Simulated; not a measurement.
# N_Al (0) in a 54-atom cell of AlN (F-43m)

How does the lattice of AlN (F-43m) respond to N_Al at charge 0, and which states lie at the filling edge? The model is a cell of 54 host atoms with 1 Al taken out and 1 N put in.

Method: plane-wave PAW DFT, r2SCAN and PBEsol; relaxation and single points of a defect supercell.

**1. The structure**

The cell holds 54 atoms: 26 Al and 28 N. Cell: a = 9.270 Å, b = 9.270 Å, c = 9.270 Å, α = 60.0°, β = 60.0°, γ = 60.0°. It derives from AlN (space group F-43m). Nearest the centre at fractional (0.333, 0.667, 0.667): N35 at 0.00 Å, N30 at 1.89 Å, N34 at 1.89 Å, N18 at 1.89 Å, N36 at 1.89 Å, Al25 at 3.09 Å, Al17 at 3.09 Å, Al5 at 3.09 Å.

As a file:

```xyz
54
Lattice="0.0000 6.5546 6.5546 6.5546 0.0000 6.5546 6.5546 6.5546 0.0000" Properties=species:S:1:pos:R:3 pbc="T T T"
Al    0.0000    0.0000    0.0000
N     1.0924    1.0924    1.0924
Al    2.1849    2.1849    0.0000
N     3.2773    3.2773    1.0924
Al    4.3698    4.3698    0.0000
N     5.4622    5.4622    1.0924
Al    2.1849    0.0000    2.1849
N     3.2773    1.0924    3.2773
Al    4.3698    2.1849    2.1849
N     5.4622    3.2773    3.2773
Al    6.5546    4.3698    2.1849
N     7.6471    5.4622    3.2773
Al    4.3698    0.0000    4.3698
N     5.4622    1.0924    5.4622
Al    6.5546    2.1849    4.3698
N     7.6471    3.2773    5.4622
Al    8.7395    4.3698    4.3698
N     9.8320    5.4622    5.4622
Al    0.0000    2.1849    2.1849
N     1.0924    3.2773    3.2773
Al    2.1849    4.3698    2.1849
N     3.2773    5.4622    3.2773
Al    4.3698    6.5546    2.1849
N     5.4622    7.6471    3.2773
Al    2.1849    2.1849    4.3698
N     3.2773    3.2773    5.4622
Al    4.3698    4.3698    4.3698
N     5.4622    5.4622    5.4622
Al    6.5546    6.5546    4.3698
N     7.6471    7.6471    5.4622
Al    4.3698    2.1849    6.5546
N     5.4622    3.2773    7.6471
Al    6.5546    4.3698    6.5546
N     7.6471    5.4622    7.6471
N     8.7395    6.5546    6.5546
N     9.8320    7.6471    7.6471
Al    0.0000    4.3698    4.3698
N     1.0924    5.4622    5.4622
Al    2.1849    6.5546    4.3698
N     3.2773    7.6471    5.4622
Al    4.3698    8.7395    4.3698
N     5.4622    9.8320    5.4622
Al    2.1849    4.3698    6.5546
N     3.2773    5.4622    7.6471
Al    4.3698    6.5546    6.5546
N     5.4622    7.6471    7.6471
Al    6.5546    8.7395    6.5546
N     7.6471    9.8320    7.6471
Al    4.3698    4.3698    8.7395
N     5.4622    5.4622    9.8320
Al    6.5546    6.5546    8.7395
N     7.6471    7.6471    9.8320
Al    8.7395    8.7395    8.7395
N     9.8320    9.8320    9.8320
```

Known beforehand: the electronic dielectric constant, 4.64, and the static one, 8.52, computed on the host (DFPT, PBEsol, on the r2SCAN cell), and a cell off the functional's own equilibrium shifts the ionic part.

The cell's shortest repeat is 9.3 Å.

**2. Geometry, r2SCAN**

Each atom starts 0.05 Å or so off its site in a random direction: a symmetric start keeps its symmetry, and would miss off-centre moves and Jahn–Teller distortions. Forces are taken at one point at (¼, ¼, ¼).

q0.relax/input.yaml

```yaml
crystal:
  lattice:
    - [0.0, 2.18487925, 2.18487925]
    - [2.18487925, 0.0, 2.18487925]
    - [2.18487925, 2.18487925, 0.0]
  atoms:
    - { symbol: Al, position: [0.0, 0.0, 0.0] }
    - { symbol: "N", position: [0.25, 0.25, 0.25] }
  supercell: [3, 3, 3]
  defects: [{ substitution: { at: 34, symbol: "N" } }]
basis:
  ecutwfc: 500
  xc_grid: 2
hamiltonian:
  xc: r2scan
kpoints:
  mp_grid: { grid: [1, 1, 1], shift: [0.25, 0.25, 0.25] }
scf:
  occupations: { method: fixed }
  max_iter: 80
output:
  forces: true
  charged_corrections: { epsilon: 4.64, static_epsilon: 8.52 }
relax:
  f_tol: 0.02
  max_steps: 80
  random_displacement: { amplitude: 0.05, seed: 2583 }
checkpoint:
  write: "../q0.relax.run"
  compress: false
  write_wavefunctions: true
  write_every: 100000
```

Launch:

```sh
> dft run input.yaml --threads 4 --pin off --max-ram 7536MiB --backend cpu --events-out ev --progress --plain --runs-dir out
```

Numbers of over 12 decimals in the logs are rounded to 6 here.

The log of the run:

```text
[... repeated set-up lines and file paths are left out, and long positions are rounded to six places ...]
Engine: dft, aarch64-unknown-linux-gnu
Pseudopotentials: kind: paw
Pseudopotential: Al, paw, valence charge 3, recommended cutoff 500 eV (meta_gga), Al.paw
Pseudopotential: N, paw, valence charge 5, recommended cutoff 500 eV (meta_gga), N.paw
Functional definition: r2SCAN
  parameter k0 = 0.174
  parameter k1 = 0.065
  parameter a1 = 4.9479
  exchange = r2scan_x(k0 = k0, k1 = k1, a1 = a1)
  correlation = r2scan_c
Crystal: 54 atoms, lattice volume = 563.217 Å³
Basis set: ecut = 500 eV, 14331 PW (Γ), exchange–correlation on 144×144×144 points (8 copies of the dense FFT grid, shifted against one another)
Bands: 163, of which v1, the nominal top of the filled ones, is band 109 counted from 1 (108 counted from 0)
Symmetry: 1 space group operations
k-points: 1
Non-local potential: Al, projectors of the file, l = 0: 2, l = 1: 2, l = 2: 1
Non-local potential: N, projectors of the file, l = 0: 2, l = 1: 2, l = 2: 1
PAW form: soft (Blöchl's): semilocal exchange-correlation on the pseudo side does not see the compensation charge
PAW frozen core: Al, regenerated for the run's functional (the file was generated under x = pbe(κ = 0.804, μ = 0.219515), c = pbe(β = 0.066725))
PAW frozen core: N, regenerated for the run's functional (the file was generated under x = pbe(κ = 0.804, μ = 0.219515), c = pbe(β = 0.066725))
PAW one-centre angular grid: Al, 302 points (default); XC on 160 Gauss nodes
PAW one-centre angular grid: N, 302 points (default); XC on 160 Gauss nodes
Initial density: superposition of atomic densities (neutral atoms: chi_scale 0, normalization atom), corrected by the library's trained network
Initial wavefunctions: pseudopotential atomic-orbital guess
Functional: x = r2scan, c = r2scan; τ floored in thin density (d = 2e-4 eV/Å³)
SCF iter   1: F=—  HF=-24895.993193 eV  |F-HF|=—  |Δ(HF+E_count)|=         —  Δρ=1.00e-2  dr2=8.33e-1  dr2_τ=4.31e0  ethr=1.77e-3  ⟨swp⟩=5.0  Hψ=562  notcnv=0  defer=52
preconditioner: auto → Resta (q_TF=auto, 2.329 Å⁻¹)  ε∞=3.7  [insulator: Δε(μ)=2.372 eV  Ē_g=14.048 eV  n_scr=112 (ndim 8)  ℏωp=23.1 eV  f_vac=0.000  ε∞_Penn≈3.7]
SCF iter   2: F=—  HF=-24897.817690 eV  |F-HF|=—  |Δ(HF+E_count)|=    1.82e0  Δρ=6.08e-3  dr2=1.96e-1  dr2_τ=9.63e-3  ethr=3.82e-4  ⟨swp⟩=2.0  Hψ=281  notcnv=0  defer=52
SCF iter   3: F=—  HF=-24897.792164 eV  |F-HF|=—  |Δ(HF+E_count)|=   2.55e-2  Δρ=2.32e-3  dr2=2.97e-2  dr2_τ=4.34e-3  ethr=8.98e-5  ⟨swp⟩=2.0  Hψ=197  notcnv=0  defer=52
SCF iter   4: F=—  HF=-24897.790323 eV  |F-HF|=—  |Δ(HF+E_count)|=   1.84e-3  Δρ=1.52e-3  dr2=1.54e-2  dr2_τ=2.31e-3  ethr=1.36e-5  ⟨swp⟩=3.0  Hψ=229  notcnv=0  defer=52
SCF iter   5: F=—  HF=-24897.788050 eV  |F-HF|=—  |Δ(HF+E_count)|=   2.27e-3  Δρ=4.34e-4  dr2=1.16e-3  dr2_τ=9.67e-5  ethr=7.05e-6  ⟨swp⟩=2.0  Hψ=200  notcnv=0  defer=52
SCF iter   6: F=—  HF=-24897.787684 eV  |F-HF|=—  |Δ(HF+E_count)|=   3.66e-4  Δρ=1.77e-4  dr2=1.98e-4  dr2_τ=2.60e-5  ethr=5.33e-7  ⟨swp⟩=2.0  Hψ=274  notcnv=0  defer=49
SCF iter   7: F=—  HF=-24897.787687 eV  |F-HF|=—  |Δ(HF+E_count)|=   3.01e-6  Δρ=5.16e-5  dr2=1.48e-5  dr2_τ=3.19e-6  ethr=9.08e-8  ⟨swp⟩=2.0  Hψ=198  notcnv=0  defer=52
SCF iter   8: F=-24897.787688 eV  HF=-24897.787688 eV  |F-HF|=2.73e-7  |Δ(HF+E_count)|=   9.46e-7  Δρ=1.56e-5  dr2=1.16e-6  dr2_τ=6.81e-8  ethr=4.59e-9  ⟨swp⟩=4.0  Hψ=386  notcnv=0
SCF 1 converged in 8 iterations: F = -24897.787688 eV  dr2 = 1.16e-6
  greatest PAW one-centre occupation: 0.903 electrons in one spin orbital (limit 2), on the N atom at site 34 (counted from 0), in its partial waves of l = 0
relax step   1: F+E_penalty+E_count = -24897.78768780 eV  Δ(F+E_penalty+E_count) = +0.000e0 eV  max|allowed force component| = 1.987e0 eV/Å  Δτ_max = 0.0000 Å  (8 SCF iters, dr2 threshold 1.00e-5 eV, accepted)
[... the SCF cycles and remarks between the steps are left out from here to the last step ...]
relax step   2: F+E_penalty+E_count = -24898.86144664 eV  Δ(F+E_penalty+E_count) = -1.074e0 eV  max|allowed force component| = 1.092e0 eV/Å  Δτ_max = 0.0514 Å  (7 SCF iters, dr2 threshold 1.00e-4 eV, accepted)
relax step   3: F+E_penalty+E_count = -24899.37649689 eV  Δ(F+E_penalty+E_count) = -5.151e-1 eV  max|allowed force component| = 7.593e-1 eV/Å  Δτ_max = 0.2000 Å  (8 SCF iters, dr2 threshold 7.45e-5 eV, accepted)
relax step   4: F+E_penalty+E_count = -24899.58505499 eV  Δ(F+E_penalty+E_count) = -2.086e-1 eV  max|allowed force component| = 1.177e0 eV/Å  Δτ_max = 0.1651 Å  (7 SCF iters, dr2 threshold 1.00e-4 eV, accepted)
relax step   5: F+E_penalty+E_count = -24899.58299658 eV  Δ(F+E_penalty+E_count) = +2.058e-3 eV  max|allowed force component| = 9.600e-1 eV/Å  Δτ_max = 0.1282 Å  (7 SCF iters, dr2 threshold 1.00e-4 eV, rejected (line search))
relax step   6: F+E_penalty+E_count = -24899.65641681 eV  Δ(F+E_penalty+E_count) = -7.136e-2 eV  max|allowed force component| = 2.109e-1 eV/Å  Δτ_max = 0.0624 Å  (9 SCF iters, accepted)
relax step   7: F+E_penalty+E_count = -24899.66846477 eV  Δ(F+E_penalty+E_count) = -1.205e-2 eV  max|allowed force component| = 1.092e-1 eV/Å  Δτ_max = 0.0462 Å  (7 SCF iters, dr2 threshold 2.78e-6 eV, accepted)
relax step   8: F+E_penalty+E_count = -24899.67432826 eV  Δ(F+E_penalty+E_count) = -5.863e-3 eV  max|allowed force component| = 1.744e-1 eV/Å  Δτ_max = 0.0385 Å  (8 SCF iters, dr2 threshold 7.45e-7 eV, accepted)
relax step   9: F+E_penalty+E_count = -24899.69040659 eV  Δ(F+E_penalty+E_count) = -1.608e-2 eV  max|allowed force component| = 4.073e-1 eV/Å  Δτ_max = 0.0665 Å  (7 SCF iters, dr2 threshold 8.16e-6 eV, accepted)
relax step  10: F+E_penalty+E_count = -24899.72201069 eV  Δ(F+E_penalty+E_count) = -3.160e-2 eV  max|allowed force component| = 7.514e-1 eV/Å  Δτ_max = 0.0681 Å  (6 SCF iters, dr2 threshold 1.00e-4 eV, accepted)
relax step  11: F+E_penalty+E_count = -24899.79001301 eV  Δ(F+E_penalty+E_count) = -6.800e-2 eV  max|allowed force component| = 1.082e0 eV/Å  Δτ_max = 0.1950 Å  (7 SCF iters, dr2 threshold 1.00e-4 eV, accepted)
relax step  12: F+E_penalty+E_count = -24899.89788557 eV  Δ(F+E_penalty+E_count) = -1.079e-1 eV  max|allowed force component| = 2.952e-1 eV/Å  Δτ_max = 0.0730 Å  (7 SCF iters, dr2 threshold 1.00e-4 eV, accepted)
relax step  13: F+E_penalty+E_count = -24899.90136114 eV  Δ(F+E_penalty+E_count) = -3.476e-3 eV  max|allowed force component| = 1.010e-1 eV/Å  Δτ_max = 0.0204 Å  (7 SCF iters, dr2 threshold 6.49e-6 eV, accepted)
relax step  14: F+E_penalty+E_count = -24899.90471289 eV  Δ(F+E_penalty+E_count) = -3.352e-3 eV  max|allowed force component| = 2.371e-2 eV/Å  Δτ_max = 0.0123 Å  (6 SCF iters, dr2 threshold 7.59e-7 eV, accepted)
SCF iter   1: F=—  HF=-24899.905063 eV  |F-HF|=—  |Δ(HF+E_count)|=         —  Δρ=1.34e-4  dr2=1.57e-4  dr2_τ=1.13e-4  ethr=4.89e-7  ⟨swp⟩=4.0  Hψ=324  notcnv=0  defer=52
SCF iter   2: F=—  HF=-24899.905038 eV  |F-HF|=—  |Δ(HF+E_count)|=   2.50e-5  Δρ=7.32e-5  dr2=2.90e-5  dr2_τ=6.59e-6  ethr=7.22e-8  ⟨swp⟩=2.0  Hψ=280  notcnv=0  defer=45
SCF iter   3: F=—  HF=-24899.904783 eV  |F-HF|=—  |Δ(HF+E_count)|=   2.55e-4  Δρ=3.78e-5  dr2=1.00e-5  dr2_τ=1.03e-6  ethr=1.33e-8  ⟨swp⟩=2.0  Hψ=227  notcnv=0  defer=45
SCF iter   4: F=—  HF=-24899.904782 eV  |F-HF|=—  |Δ(HF+E_count)|=   9.58e-7  Δρ=1.81e-5  dr2=2.11e-6  dr2_τ=3.14e-7  ethr=4.61e-9  ⟨swp⟩=2.0  Hψ=227  notcnv=0  defer=45
SCF iter   5: F=—  HF=-24899.904782 eV  |F-HF|=—  |Δ(HF+E_count)|=   3.16e-7  Δρ=5.38e-6  dr2=1.47e-7  dr2_τ=6.08e-9  ethr=9.68e-10  ⟨swp⟩=2.0  Hψ=227  notcnv=0  defer=45
SCF iter   6: F=-24899.904782 eV  HF=-24899.904782 eV  |F-HF|=5.25e-9  |Δ(HF+E_count)|=   1.82e-8  Δρ=1.71e-6  dr2=1.62e-8  dr2_τ=1.68e-9  ethr=4.59e-11  ⟨swp⟩=4.0  Hψ=467  notcnv=0
SCF 15 converged in 6 iterations: F = -24899.904782 eV  dr2 = 1.62e-8
relax step  15: F+E_penalty+E_count = -24899.90478202 eV  Δ(F+E_penalty+E_count) = -6.913e-5 eV  max|allowed force component| = 3.070e-3 eV/Å  Δτ_max = 0.0012 Å  (6 SCF iters, accepted)
NSCF: frozen V_eff on 1 k-points
the band table was solved once a step of the walk had ended and its energy, with any forces and stress, was formed, with the checks that follow a solve (962 applications of the Hamiltonian). They found nothing against the state; [...]
iter 1 solved again at ethr=7.41e-12 eV; its pass at ethr=3.10e-3 eV (dr2=1.62e-8 eV) is discarded
SCF iter   1: F=—  HF=-24899.904782 eV  |F-HF|=—  |Δ(HF+E_count)|=         —  Δρ=1.71e-6  dr2=1.62e-8  dr2_τ=1.68e-9  ethr=7.41e-12  ⟨swp⟩=1.0  Hψ=455  notcnv=0
SCF iter   2: F=-24899.904782 eV  HF=-24899.904782 eV  |F-HF|=8.95e-10  |Δ(HF+E_count)|=  5.64e-10  Δρ=9.27e-7  dr2=5.34e-9  dr2_τ=7.42e-10  ethr=7.41e-12  ⟨swp⟩=3.0  Hψ=385  notcnv=0
SCF 16 converged in 2 iterations: F = -24899.904782 eV  dr2 = 5.34e-9
NSCF: frozen V_eff on 1 k-points
the band table was solved once a step of the walk had ended and its energy, with any forces and stress, was formed, with the checks that follow a solve (653 applications of the Hamiltonian). They found nothing against the state; [...]
SCF converged after 2 iterations
Free energy (F): -24899.904782 eV
Harris-Foulkes:  -24899.904782 eV  (|F-HF|=8.95e-10)
Internal energy: -24899.904782 eV  (E = F + TS)
E sigma→0 (E₀):  -24899.904782 eV
Fermi energy:    7.664965 eV
--- Per-component energies (eV) ---
  E_band       = 264.280166
  E_kinetic    = 4432.772777
  E_local      = -6328.898983  (includes V_loc(G=0)·N_el)
  E_nonlocal   = 1504.990569
  E_hartree    = 2194.920189
  E_xc         = -2684.609221
  E_vxc        = -3261.441247  (∫ρ·V_xc dr)
  E_paw        = -15921.086358  (= ΣΔE_a)
  E_vpaw       = -649.630839  (= ΣTr[D̂ρ^β])
  E_aug_tail   = 0.000468  (compensation charges beyond the density's cutoff)
  E_vtau       = 176.646842  (kinetic-family band-sum trace: ∫τ·v_τ [+ j·A + Jᵃ·Aᵃ] dr)
  E_ewald      = -8095.603605
  E_core_change = -2.390618  (= ΣΔE_core)
  E_smearing   = -0.000000  (= −TS)
  E_closure    = 0.000000  (closes the sum)
  Σ components = -24899.904782   (vs F -24899.904782, Δ=0.00e0)
--- Forces (eV/Å), atoms counted from 1 ---
  atom   1  Al     0.00017323    -0.00008675    -0.00066723
  atom   2  N     -0.00140432    -0.00067130    -0.00184468
  [... 14 atoms left out ...]
  atom  17  Al     0.00104424     0.00104885     0.00075434
  atom  18  N     -0.00091823    -0.00065959    -0.00141407
  [... 10 atoms left out ...]
  atom  29  Al     0.00065057     0.00172941     0.00025791
  atom  30  N     -0.00120823    -0.00097106    -0.00167481
  [... 2 atoms left out ...]
  atom  33  Al     0.00156126     0.00182756     0.00145811
  atom  34  N     -0.00096722    -0.00110345    -0.00157481
  atom  35  N     -0.00186351    -0.00119501    -0.00134901
  atom  36  N     -0.00294683    -0.00308965    -0.00390290
  [... 14 atoms left out ...]
  atom  51  Al     0.00118346    -0.00144101    -0.00223968
  [... 1 atom left out ...]
  atom  53  Al    -0.00163381     0.00092260    -0.00005001
  [... 1 atom left out ...]
  max |Σ_I F_I| component: 5.16e-2 eV/Å
--- Band table (eV) ---
  k-point 0: bands = ["-14.0427", "-9.0021", "-8.2812", "-7.9499", [... 155 left out ...] "17.8464", "17.9086", "17.9091", "18.3583"]
--- Relaxed structure (15 steps of the walk, 14 accepted, 0 SCFs on fresh bases) ---
  F+E_penalty+E_count = -24899.90478202 eV   max|allowed force component| = 3.070e-3 eV/Å
  atoms:
    - { symbol: Al, position: [-0.001497, -0.000158, 0.000453] }
    - { symbol: N, position: [0.082521, 0.082953, 0.083573] }
    [... 14 atoms left out ...]
    - { symbol: Al, position: [0.003019, 0.666992, 0.667615] }
    - { symbol: N, position: [0.061246, 0.759540, 0.760093] }
    [... 10 atoms left out ...]
    - { symbol: Al, position: [0.334071, 0.335949, 0.667604] }
    - { symbol: N, position: [0.426556, 0.394257, 0.760075] }
    [... 2 atoms left out ...]
    - { symbol: Al, position: [0.334080, 0.666994, 0.336543] }
    - { symbol: N, position: [0.426584, 0.759542, 0.394752] }
    - { symbol: N, position: [0.351111, 0.684107, 0.684618] }
    - { symbol: N, position: [0.407622, 0.740606, 0.741120] }
    [... 14 atoms left out ...]
    - { symbol: Al, position: [0.666881, 0.665533, 0.331732] }
    [... 1 atom left out ...]
    - { symbol: Al, position: [0.679863, 0.659456, 0.660000] }
    [... 1 atom left out ...]
```

Elapsed: 2 min, on 4 threads of Arm Neoverse V1, shared host; peak memory 1.2 GiB; 7.9 min of CPU time.

Relaxation path:

```csv
step,energy less that of the first step (eV),largest force component (eV/Å)
1,0.0000,1.9872
2,-1.0738,1.0917
3,-1.5888,0.7593
4,-1.7974,1.1770
5,-1.7953,0.9600
6,-1.8687,0.2109
7,-1.8808,0.1092
8,-1.8866,0.1744
9,-1.9027,0.4073
10,-1.9343,0.7514
11,-2.0023,1.0819
12,-2.1102,0.2952
13,-2.1137,0.1010
14,-2.1170,0.0237
15,-2.1171,0.0031
```

Relaxation step 5 was tried and not accepted.

The atoms that moved most (Å, from the sites as typed, ahead of the random displacement, the mean shift of all atoms taken out):

```csv
atom,dx,dy,dz,length
N35,0.234,0.233,0.234,0.405
N36,-0.118,-0.118,-0.118,0.204
N34,-0.079,-0.079,0.131,0.172
N18,0.130,-0.079,-0.079,0.172
N30,-0.079,0.130,-0.079,0.172
Al23,0.042,-0.090,0.042,0.108
Al53,-0.089,0.042,0.042,0.107
Al31,0.042,0.042,-0.089,0.107
```

The largest force component ends at 0.0031 eV/Å, within the tolerance of 0.02 eV/Å. The energy fell by 2.12 eV, counted from the randomly displaced start.

Neighbours of N35 at the end:

```csv
atom,distance (Å)
N36,1.283
N30,2.220
N18,2.220
N34,2.220
Al23,2.837
Al31,2.837
Al53,2.838
Al5,3.128
Al21,3.128
Al47,3.128
Al25,3.128
Al51,3.128
Al13,3.128
```

Among the atoms that came to bonding distance: N36–N35 1.28 Å (from 1.89).

(Continued in part 2 of 2.)

[Logs are printed without paths, hosts, clocks, repeated set-up lines and the standing remarks that a program may print on its own settings, such as how far it seeks lower states.]

[Hosts, paths, dates, database ids (printed as entryN), source tags and the programs' standing remarks are cut or masked in the printed files.]

[A defect's name tells the site on which it was built; relaxed atoms can leave that site.]

[For some hosts the program warned that the k-mesh of the response run may be too coarse for force constants and the static dielectric constant; such warnings are not shown here.]
